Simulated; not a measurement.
**A GaN/AlN heterostructure: alignment and tunnelling**

Wanted: offsets, T(E) and decay with thickness for GaN/AlN. The lead is GaN wurtzite(0001) and the layer set into it AlN wurtzite(0001), on a common net of side 3.22 Å (+0.0 % and +2.9 % against typed lattice constants near PBE's). Layer spacings come from each crystal relaxed along the normal on that net, and the joins take bond lengths estimated from both crystals. The first steps treat the bulk crystals alone.

Method: PBE DFT, plane waves, PAW files, in the first sound run; inputs show where later runs differ.

The experiments to compare with:

“Vacancy defect in bulk and at (10overline10) surface of GaN: A combined first-principles theoretical and experimental analysis” (2017, arxiv:1710.05670) quotes from earlier work for GaN, wurtzite (bulk w-GaN, literature): lattice constant a (a, Expt. column of Table I) 3.189 Å; lattice constant c (c, Expt. column of Table I) 5.186 Å.

This is a report of a sequence of runs, with most program output left out.

### 1. The structure

Symmetry: P6_3mc, No. 186, hexagonal system. Conventional cell: a = 3.220 Å, b = 3.220 Å, c = 5.240 Å, α = 90.00°, β = 90.00°, γ = 120.00°. Nearest to Ga lie 4 N at 1.97 to 1.98 Å. Nearest to N lie 4 Ga at 1.97 to 1.98 Å. Farther neighbours and most contacts between anions are not listed.

### 2. Relaxing along the normal, strain 0, crystal GaN wurtzite(0001)

The crystal is held to the common net and relaxed along the normal.

input.yaml reads:

```yaml
crystal:
  lattice:
    - [3.22, 0.0, 0.0]
    - [-1.61, 2.7886018002, 0.0]
    - [0.0, 0.0, 5.24]
  atoms:
    - { symbol: Ga, position: [0.3333333333, 0.6666666667, 0.0] }
    - { symbol: "N", position: [0.3333333333, 0.6666666667, 0.377] }
    - { symbol: Ga, position: [0.6666666667, 0.3333333333, 0.5] }
    - { symbol: "N", position: [0.6666666667, 0.3333333333, 0.877] }
kpoints:
  mp_grid: { grid: [8, 8, 4] }
scf:
  occupations: { method: fixed }
  max_iter: 120
hamiltonian:
  xc: pbe
output: {}
relax:
  f_tol: 0.01
  max_steps: 40
  cell: { fix: [a, b, angles] }
```

Run with:

```bash
dft run input.yaml --threads 4 --pin off --max-ram 16384MiB --backend cpu --events-out ev --progress --plain --runs-dir out
```

Elapsed: 2 s, on 4 threads of Arm Neoverse V1, shared host; peak memory 0.36 GiB; 7 s of CPU time.

Little changed from the start: no atom moved by 0.005 Å and no cell edge by 0.1 %.

This step gave:

- free energy: -8335.8368 eV
- Fermi energy: 9.250 eV
- pressure: -0.1228 GPa

### 3. Band edges, strain 0, crystal GaN wurtzite(0001)

The band edges of this cell are searched, off the mesh as well.

input.yaml reads:

```yaml
crystal:
  lattice:
    - [3.22, 0.0, 0.0]
    - [-1.61, 2.7886018002, 0.0]
    - [0.0, 0.0, 5.2413860988]
  atoms:
    - { symbol: Ga, position: [0.3333333333, 0.6666666667, 3.99731e-05] }
    - { symbol: "N", position: [0.3333333333, 0.6666666667, 0.3769600269] }
    - { symbol: Ga, position: [0.6666666667, 0.3333333333, 0.5000399731] }
    - { symbol: "N", position: [0.6666666667, 0.3333333333, 0.8769600269] }
kpoints:
  mp_grid: { grid: [12, 12, 6] }
  band_path: { path: [VBM, CBM], npoints: 24 }
scf:
  occupations: { method: fixed }
  max_iter: 120
hamiltonian:
  xc: pbe
output:
  eigenvalues: true
checkpoint:
  write: GaN.run
  compress: false
  write_wavefunctions: false
```

Wall time 3.2 s (4 threads); peak memory 0.39 GiB; 12 s of CPU time.

Numbers from this step:

| Property | Result |
| --- | --- |
| free energy | -8335.8375 eV |
| Fermi energy | 9.249 eV |
| gap on the k-mesh | 1.709 eV |
| gap on path | 1.709 eV, by band count; negative where bands overlap |
| edge places on path | 0, 0 1/A along the path |

Levels at VBM (eV): -6.85, -1.00, -1.00, -0.03, 0.00, 0.00, 1.71, 4.06.

The searched edges give 1.71 eV, as on the mesh.

### 4. Relaxing along the normal, strain 0.0288, crystal AlN wurtzite(0001)

System of this step: AlN. Symmetry: P6_3mc, No. 186, hexagonal system. Conventional cell: a = 3.220 Å, b = 3.220 Å, c = 4.919 Å, α = 90.00°, β = 90.00°, γ = 120.00°. Nearest to Al lie 4 N at 1.88 to 1.95 Å. N has 4 Al at 1.88 to 1.95 Å nearest. Farther neighbours and most contacts between anions are not listed.

input.yaml reads:

```yaml
crystal:
  lattice:
    - [3.22, 0.0, 0.0]
    - [-1.61, 2.7886018002, 0.0]
    - [0.0, 0.0, 4.9189584665]
  atoms:
    - { symbol: Al, position: [0.3333333333, 0.6666666667, 0.0] }
    - { symbol: "N", position: [0.3333333333, 0.6666666667, 0.382] }
    - { symbol: Al, position: [0.6666666667, 0.3333333333, 0.5] }
    - { symbol: "N", position: [0.6666666667, 0.3333333333, 0.882] }
kpoints:
  mp_grid: { grid: [8, 8, 6] }
scf:
  occupations: { method: fixed }
  max_iter: 120
hamiltonian:
  xc: pbe
output: {}
relax:
  f_tol: 0.01
  max_steps: 40
  cell: { fix: [a, b, angles] }
```

The job ended after 3.3 s (4 threads; peak memory 0.32 GiB).

The steps of the relaxation:

| step | energy less that of the first step (eV) | largest force component (eV/Å) | pressure (GPa) | volume (Å³) |
| --- | --- | --- | --- | --- |
| 1 | 0.0000 | 0.4831 | -6.47 | 44.17 |
| 2 | -0.0086 | 0.3456 | -6.96 | 44.25 |
| 3 | -0.0183 | 0.0347 | -7.48 | 44.27 |
| 4 | -0.0184 | 0.0030 | -7.53 | 44.28 |
| 5* | -0.0187 | 0.0029 | -7.52 | 44.28 |
| 6 | -0.0187 | 0.0001 | -7.54 | 44.29 |
| 7* | -0.0187 | 0.0001 | -7.54 | 44.29 |

Relaxation steps marked * repeat the geometry before them on a plane-wave basis chosen anew for their cell, so energy and pressure can jump there.

Forces are held to the 12 operations that the run works with; a distortion that breaks them can't arise in this run.

| conventional cell, symmetrised | before | after | change |
| --- | --- | --- | --- |
| a (Å) | 3.220 | 3.220 | +0.0 % |
| b (Å) | 3.220 | 3.220 | +0.0 % |
| c (Å) | 4.919 | 4.932 | +0.3 % |
| volume (Å³/atom) | 11.04 | 11.07 | +0.3 % |

The atoms that moved most (Å, as changes of fractional coordinates times the final cell):

```csv
atom,dx,dy,dz,length
N2,0.000,0.000,0.018,0.018
Al1,0.000,0.000,-0.018,0.018
Al3,0.000,0.000,-0.018,0.018
N4,0.000,0.000,0.018,0.018
```

Final coordinates:

```xyz
4
Lattice="3.2200 0.0000 0.0000 -1.6100 2.7886 0.0000 0.0000 0.0000 4.9320" Properties=species:S:1:pos:R:3 pbc="T T T"
Al    0.0000    1.8591   -0.0184
N     0.0000    1.8591    1.9024
Al    1.6100    0.9295    2.4476
N     1.6100    0.9295    4.3685
```

This step gave:

```
free energy  : -1848.4173 eV
Fermi energy : 6.784 eV
pressure     : -7.543 GPa
```

The relaxation ends with a largest force component of 5.6e-5 eV/Å.

### 5. The bulk crystal and its band edges, strain 0.0288, crystal AlN wurtzite(0001)

The band edges of the next crystal.

input.yaml reads:

```yaml
crystal:
  lattice:
    - [3.22, 0.0, 0.0]
    - [-1.61, 2.7886018002, 0.0]
    - [0.0, 0.0, 4.9320034759]
  atoms:
    - { symbol: Al, position: [0.3333333333, 0.6666666667, -0.0037353949] }
    - { symbol: "N", position: [0.3333333333, 0.6666666667, 0.3857353949] }
    - { symbol: Al, position: [0.6666666667, 0.3333333333, 0.4962646051] }
    - { symbol: "N", position: [0.6666666667, 0.3333333333, 0.8857353949] }
kpoints:
  mp_grid: { grid: [12, 12, 6] }
  band_path: { path: [VBM, CBM], npoints: 24 }
scf:
  occupations: { method: fixed }
  max_iter: 120
hamiltonian:
  xc: pbe
output:
  eigenvalues: true
checkpoint:
  write: AlN.run
  compress: false
  write_wavefunctions: false
```

It took 1.9 s on 4 threads; peak memory 0.33 GiB; 6.9 s of CPU time.

This step gave:

```yaml
free_energy: -1848.4176 eV
gap_on_the_k_mesh: 3.470 eV
gap_on_path: 3.470 eV, by band count; negative where bands overlap
```

Levels at VBM (eV): -5.81, -1.28, -1.28, -0.51, -0.51, 0.00, 3.47, 5.55.

The searched edges give 3.47 eV, as on the mesh.

### 6. T(E) of the stack, stack GaN 16 / AlN 4, barrier thickness 4.95 Å

This step: PBE DFT, plane waves, PAW files; ballistic transmission by layer matching, the first crystal as both leads.

System of this step: GaN (16) / AlN (4). The cell holds 20 atoms: 10 N, 8 Ga and 2 Al. Its edges and angles: a = 3.220 Å, b = 3.220 Å, c = 25.898 Å, α = 90.0°, β = 90.0°, γ = 120.0°. Regions: 0: GaN, 16 atoms (8 N and 8 Ga); 1: AlN, 4 atoms (2 N and 2 Al). The structure's axis is c.

The layer is set into the first crystal, whose middle serves as both leads. T(E) is solved over a window about the lead's gap, at the wavevectors (0, 0).

input.yaml reads:

```yaml
crystal:
  lattice:
    - [3.22, 0.0, 0.0]
    - [-1.61, 2.7886018002, 0.0]
    - [0.0, 0.0, 25.8975478711]
  atoms:
    - { symbol: "N", position: [0.3333333333, 0.6666666667, 0.0] }
    - { symbol: Ga, position: [0.6666666667, 0.3333333333, 0.0249100618] }
    - { symbol: "N", position: [0.6666666667, 0.3333333333, 0.1011946406] }
    - { symbol: Ga, position: [0.3333333333, 0.6666666667, 0.1261047024] }
    - { symbol: "N", position: [0.3333333333, 0.6666666667, 0.2023892812] }
    - { symbol: Ga, position: [0.6666666667, 0.3333333333, 0.2272993431] }
    - { symbol: "N", position: [0.6666666667, 0.3333333333, 0.3035839218] }
    - { symbol: Ga, position: [0.3333333333, 0.6666666667, 0.3284939837] }
    - { symbol: "N", position: [0.3333333333, 0.6666666667, 0.4047785624] }
    - { symbol: Ga, position: [0.6666666667, 0.3333333333, 0.4296886243] }
    - { symbol: "N", position: [0.6666666667, 0.3333333333, 0.505973203] }
    - { symbol: Ga, position: [0.3333333333, 0.6666666667, 0.5308832649] }
    - { symbol: "N", position: [0.3333333333, 0.6666666667, 0.6071678436] }
    - { symbol: Ga, position: [0.6666666667, 0.3333333333, 0.6320779055] }
    - { symbol: "N", position: [0.6666666667, 0.3333333333, 0.7083624842] }
    - { symbol: Ga, position: [0.3333333333, 0.6666666667, 0.7332725461] }
    - { symbol: "N", position: [0.3333333333, 0.6666666667, 0.8086938724] }
    - { symbol: Al, position: [0.6666666667, 0.3333333333, 0.829743373] }
    - { symbol: "N", position: [0.6666666667, 0.3333333333, 0.90391531] }
    - { symbol: Al, position: [0.3333333333, 0.6666666667, 0.9249648106] }
kpoints:
  mp_grid: { grid: [12, 12, 1] }
scf:
  occupations: { method: fixed }
  max_iter: 120
hamiltonian:
  xc: pbe
output:
  eigenvalues: true
  transmission:
    leads: [[6, 10]]
    kpoints: [[0.0, 0.0]]
    e_range: [-1.5, 3.7]
    de: 0.07
  write_potential: true
  write_density: true
  volumetric_format: npy
```

Wall time 17 s (4 threads); peak memory 0.92 GiB.

The run converged, but its result is set aside: the leads' potential steps by 219 meV from one period to the next, far too much for a lead.

### 7. Transmission through the layer, 24 atoms

System of this step: GaN (16) / AlN (8). The cell holds 24 atoms: 12 N, 8 Ga and 4 Al. Its edges and angles: a = 3.220 Å, b = 3.220 Å, c = 30.830 Å, α = 90.0°, β = 90.0°, γ = 120.0°. Regions: 0: GaN, 16 atoms (8 N and 8 Ga); 1: AlN, 8 atoms (4 N and 4 Al). The structure's axis is c.

A thicker layer on the same net, with the same lead.

input.yaml reads:

```yaml
crystal:
  lattice:
    - [3.22, 0.0, 0.0]
    - [-1.61, 2.7886018002, 0.0]
    - [0.0, 0.0, 30.829551347]
  atoms:
    - { symbol: "N", position: [0.3333333333, 0.6666666667, 0.0] }
    - { symbol: Ga, position: [0.6666666667, 0.3333333333, 0.0209250375] }
    - { symbol: "N", position: [0.6666666667, 0.3333333333, 0.085005877] }
    - { symbol: Ga, position: [0.3333333333, 0.6666666667, 0.1059309145] }
    - { symbol: "N", position: [0.3333333333, 0.6666666667, 0.170011754] }
    - { symbol: Ga, position: [0.6666666667, 0.3333333333, 0.1909367915] }
    - { symbol: "N", position: [0.6666666667, 0.3333333333, 0.255017631] }
    - { symbol: Ga, position: [0.3333333333, 0.6666666667, 0.2759426685] }
    - { symbol: "N", position: [0.3333333333, 0.6666666667, 0.340023508] }
    - { symbol: Ga, position: [0.6666666667, 0.3333333333, 0.3609485455] }
    - { symbol: "N", position: [0.6666666667, 0.3333333333, 0.4250293849] }
    - { symbol: Ga, position: [0.3333333333, 0.6666666667, 0.4459544225] }
    - { symbol: "N", position: [0.3333333333, 0.6666666667, 0.5100352619] }
    - { symbol: Ga, position: [0.6666666667, 0.3333333333, 0.5309602995] }
    - { symbol: "N", position: [0.6666666667, 0.3333333333, 0.5950411389] }
    - { symbol: Ga, position: [0.3333333333, 0.6666666667, 0.6159661764] }
    - { symbol: "N", position: [0.3333333333, 0.6666666667, 0.6793218636] }
    - { symbol: Al, position: [0.6666666667, 0.3333333333, 0.6970039389] }
    - { symbol: "N", position: [0.6666666667, 0.3333333333, 0.7593101096] }
    - { symbol: Al, position: [0.3333333333, 0.6666666667, 0.7769921849] }
    - { symbol: "N", position: [0.3333333333, 0.6666666667, 0.8392983556] }
    - { symbol: Al, position: [0.6666666667, 0.3333333333, 0.856980431] }
    - { symbol: "N", position: [0.6666666667, 0.3333333333, 0.9192866017] }
    - { symbol: Al, position: [0.3333333333, 0.6666666667, 0.936968677] }
kpoints:
  mp_grid: { grid: [12, 12, 1] }
scf:
  occupations: { method: fixed }
  max_iter: 120
hamiltonian:
  xc: pbe
output:
  eigenvalues: true
  transmission:
    leads: [[6, 10]]
    kpoints: [[0.0, 0.0]]
    e_range: [-1.5, 3.7]
    de: 0.07
  write_potential: true
  write_density: true
  volumetric_format: npy
  elf: true
```

The job ended after 24 s (4 threads; peak memory 1.1 GiB; 96 s of CPU time).

The run converged, but its result is set aside: the leads' potential steps by 372 meV from one period to the next, far too much for a lead.

### 8. Transmission through the layer, 28 atoms

System of this step: GaN (16) / AlN (12). The cell holds 28 atoms: 14 N, 8 Ga and 6 Al. Cell: a = 3.220 Å, b = 3.220 Å, c = 35.762 Å, α = 90.0°, β = 90.0°, γ = 120.0°. Regions: 0: GaN, 16 atoms (8 N and 8 Ga); 1: AlN, 12 atoms (6 N and 6 Al). The structure's axis is c.

input.yaml reads:

```yaml
crystal:
  lattice:
    - [3.22, 0.0, 0.0]
    - [-1.61, 2.7886018002, 0.0]
    - [0.0, 0.0, 35.7615548229]
  atoms:
    - { symbol: "N", position: [0.3333333333, 0.6666666667, 0.0] }
    - { symbol: Ga, position: [0.6666666667, 0.3333333333, 0.018039191] }
    - { symbol: "N", position: [0.6666666667, 0.3333333333, 0.0732824135] }
    - { symbol: Ga, position: [0.3333333333, 0.6666666667, 0.0913216046] }
    - { symbol: "N", position: [0.3333333333, 0.6666666667, 0.1465648271] }
    - { symbol: Ga, position: [0.6666666667, 0.3333333333, 0.1646040181] }
    - { symbol: "N", position: [0.6666666667, 0.3333333333, 0.2198472406] }
    - { symbol: Ga, position: [0.3333333333, 0.6666666667, 0.2378864317] }
    - { symbol: "N", position: [0.3333333333, 0.6666666667, 0.2931296542] }
    - { symbol: Ga, position: [0.6666666667, 0.3333333333, 0.3111688452] }
    - { symbol: "N", position: [0.6666666667, 0.3333333333, 0.3664120677] }
    - { symbol: Ga, position: [0.3333333333, 0.6666666667, 0.3844512587] }
    - { symbol: "N", position: [0.3333333333, 0.6666666667, 0.4396944812] }
    - { symbol: Ga, position: [0.6666666667, 0.3333333333, 0.4577336723] }
    - { symbol: "N", position: [0.6666666667, 0.3333333333, 0.5129768948] }
    - { symbol: Ga, position: [0.3333333333, 0.6666666667, 0.5310160858] }
    - { symbol: "N", position: [0.3333333333, 0.6666666667, 0.5856341643] }
    - { symbol: Al, position: [0.6666666667, 0.3333333333, 0.6008776416] }
    - { symbol: "N", position: [0.6666666667, 0.3333333333, 0.6545909463] }
    - { symbol: Al, position: [0.3333333333, 0.6666666667, 0.6698344236] }
    - { symbol: "N", position: [0.3333333333, 0.6666666667, 0.7235477282] }
    - { symbol: Al, position: [0.6666666667, 0.3333333333, 0.7387912055] }
    - { symbol: "N", position: [0.6666666667, 0.3333333333, 0.7925045102] }
    - { symbol: Al, position: [0.3333333333, 0.6666666667, 0.8077479875] }
    - { symbol: "N", position: [0.3333333333, 0.6666666667, 0.8614612921] }
    - { symbol: Al, position: [0.6666666667, 0.3333333333, 0.8767047694] }
    - { symbol: "N", position: [0.6666666667, 0.3333333333, 0.9304180741] }
    - { symbol: Al, position: [0.3333333333, 0.6666666667, 0.9456615514] }
kpoints:
  mp_grid: { grid: [12, 12, 1] }
scf:
  occupations: { method: fixed }
  max_iter: 120
hamiltonian:
  xc: pbe
output:
  eigenvalues: true
  dos: { projected: true, e_range: [-5, 7], de: 0.05 }
  transmission:
    leads: [[6, 10]]
    kpoints: [[0.0, 0.0]]
    e_range: [-1.5, 3.7]
    de: 0.07
  write_potential: true
  write_density: true
  volumetric_format: npy
checkpoint:
  write: b12.run
  compress: false
  write_wavefunctions: false
```

It took 34 s on 4 threads; peak memory 1.4 GiB; 2.3 min of CPU time.

The run converged, but its result is set aside: the leads' potential steps by 477 meV from one period to the next, far too much for a lead.

### 9. Aligning the bands

This step: Band offsets by the line-up of averaged potentials, PBE DFT, plane waves, PAW files.

The middles of both crystals in the thickest stack are taken as bulk-like. The averaged potential there ties each bulk run's band edges to one scale.

align.yaml reads:

```yaml
offset:
  left: { bulk: { run: GaN.run }, window: [5.671, 12.652], period: 5.2414 }
  right: { bulk: { run: AlN.run }, window: [24.65, 29.589], period: 4.932 }
  interface: { run: b12.run, axis: 3 }
```

Run with:

```bash
dft align-bands align.yaml -- --threads 4 --pin off
```

Elapsed: 4 s, on 4 threads.

This step gave:

```
valence-band offset                            : -0.6407 eV
conduction-band offset                         : 1.120 eV
line-up of the mean potentials                 : -0.1392 eV
climb of the potential across the left window  : -0.6307 eV
climb of the potential across the right window : 0.6752 eV
```

The valence offset is -0.64 eV. The program warns that the averaged potential varies by up to 0.68 eV inside a window, over its limit of 0.03 eV, so these middles are not quite bulk-like. The climbs have opposite signs, a built-in field, so the offset depends on where the windows lie. By hand: the valence edge lies +4.116 eV from the mean potential in the first crystal and +3.615 eV in the second, and the means differ by -0.139 eV across the join, so the offset is (+3.615) − (+4.116) + (-0.139) = -0.641 eV.

### 10. The alignment as a diagram

This step: Band alignment, PBE DFT, plane waves, PAW files.

No new run: the edges on one scale.

Band alignment, in eV, zero at the valence edge of the left side:

```
           conduction bottom  valence top
GaN (PBE)               1.71         0.00
AlN (PBE)               2.83        -0.64
```

(Continued in part 2 of 2.)

[Logs are printed without paths, hosts, clocks, repeated set-up lines and the standing remarks that a program may print on its own settings, such as how far it seeks lower states.]

[Hosts, paths, dates, database ids (printed as entryN), source tags and the programs' standing remarks are cut or masked in the printed files.]
